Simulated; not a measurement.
# WC (Qusongite, P-6m2): free strain along c against strain, fitted and tested on a withheld row

System: WC (Qusongite, P-6m2), 1 C and 1 W in the cell. From the study “WC (Qusongite, P-6m2): modes against biaxial strain in the (0001) plane, that of a and b”.

Method: DFT LDA, scalar-relativistic, plane waves, PAW; PAW set soft_1. Settings shared by all rows: cutoff 420 eV. Spin-orbit coupling is left out, which can matter for the heavy elements here. The PAW files were made for PBE; the program adapts parts of them to the functional of the run, but their partial waves stay those of PBE, an approximation that was not tested in this session. Only the zone centre was solved, so an instability at another wavevector cannot show here.

Stress is positive in compression; energies are extrapolated to zero smearing, and E0 is that at rest; the edges not held and the atoms are relaxed in each cell; all runs use 18×18×16 k points and Methfessel-Paxton smearing of 0.2 eV.

Results; the value marked ? is withheld:

```
strain (%)  free strain along c (%)
        -4                    1.698
        -3                    1.235
        -2                    0.804
        -1                    0.394
         0                    0.000
         1                   -0.385
         2                        ?
         3                   -1.106
         4                   -1.425
```

What free strain along c should the row at strain = 2 % hold? Fit a suitable law to the other rows.

**Law.** A free edge answers a strain in proportion at first, so a cubic holds the ratio and its change. In symbols, y = c0 + c1 x + c2 x² + c3 x³, both in %, with free strain along c in %.

**Fit.** Least squares on 8 rows gives c0 = -0.0057191, c1 = -0.38876, c2 = 0.0086138 and c3 = -1.0659e-4.

```
strain (%)  computed      fit  computed − fit
        -4     1.698   1.6940          0.0040
        -3     1.235   1.2410         -0.0060
        -2     0.804   0.8071         -0.0031
        -1     0.394   0.3918          0.0022
         0     0.000  -0.0057          0.0057
         1    -0.385  -0.3860          0.0010
         3    -1.106  -1.0974         -0.0086
         4    -1.425  -1.4298          0.0048
```

At zero strain the ratio is −c1 = 0.389, the biaxial relaxation ratio of this plane.

**Prediction.** At strain = 2 % the law predicts -0.7496 %. The computed value is -0.759 %, 0.0094 below the prediction (1.2 % of it). The row lies between fitted rows, so this is an interpolation. The miss is 1.9 times the rms residual of the fit, 0.0050.

Wall times in the study that this comes from, which may hold more runs than are used here (LDA, WC, 2 atoms, cutoff 420 eV), all on 4 threads of Arm Neoverse V2, shared host:

| run | k-mesh | runs | wall time |
| --- | --- | --- | --- |
| cell relaxation | 9×9×8 | 1 | 2.9 s |
| cell relaxation | 18×18×14 | 1 | 7.6 s |
| cell relaxation | 18×18×16 | 9 | 7.5 to 13 s each |
| DFPT phonons | 18×18×16 | 9 | 19 to 22 s each |

[Logs are printed without paths, hosts, clocks, repeated set-up lines and the standing remarks that a program may print on its own settings, such as how far it seeks lower states.]

[Hosts, paths, dates, database ids (printed as entryN), source tags and the programs' standing remarks are cut or masked in the printed files.]
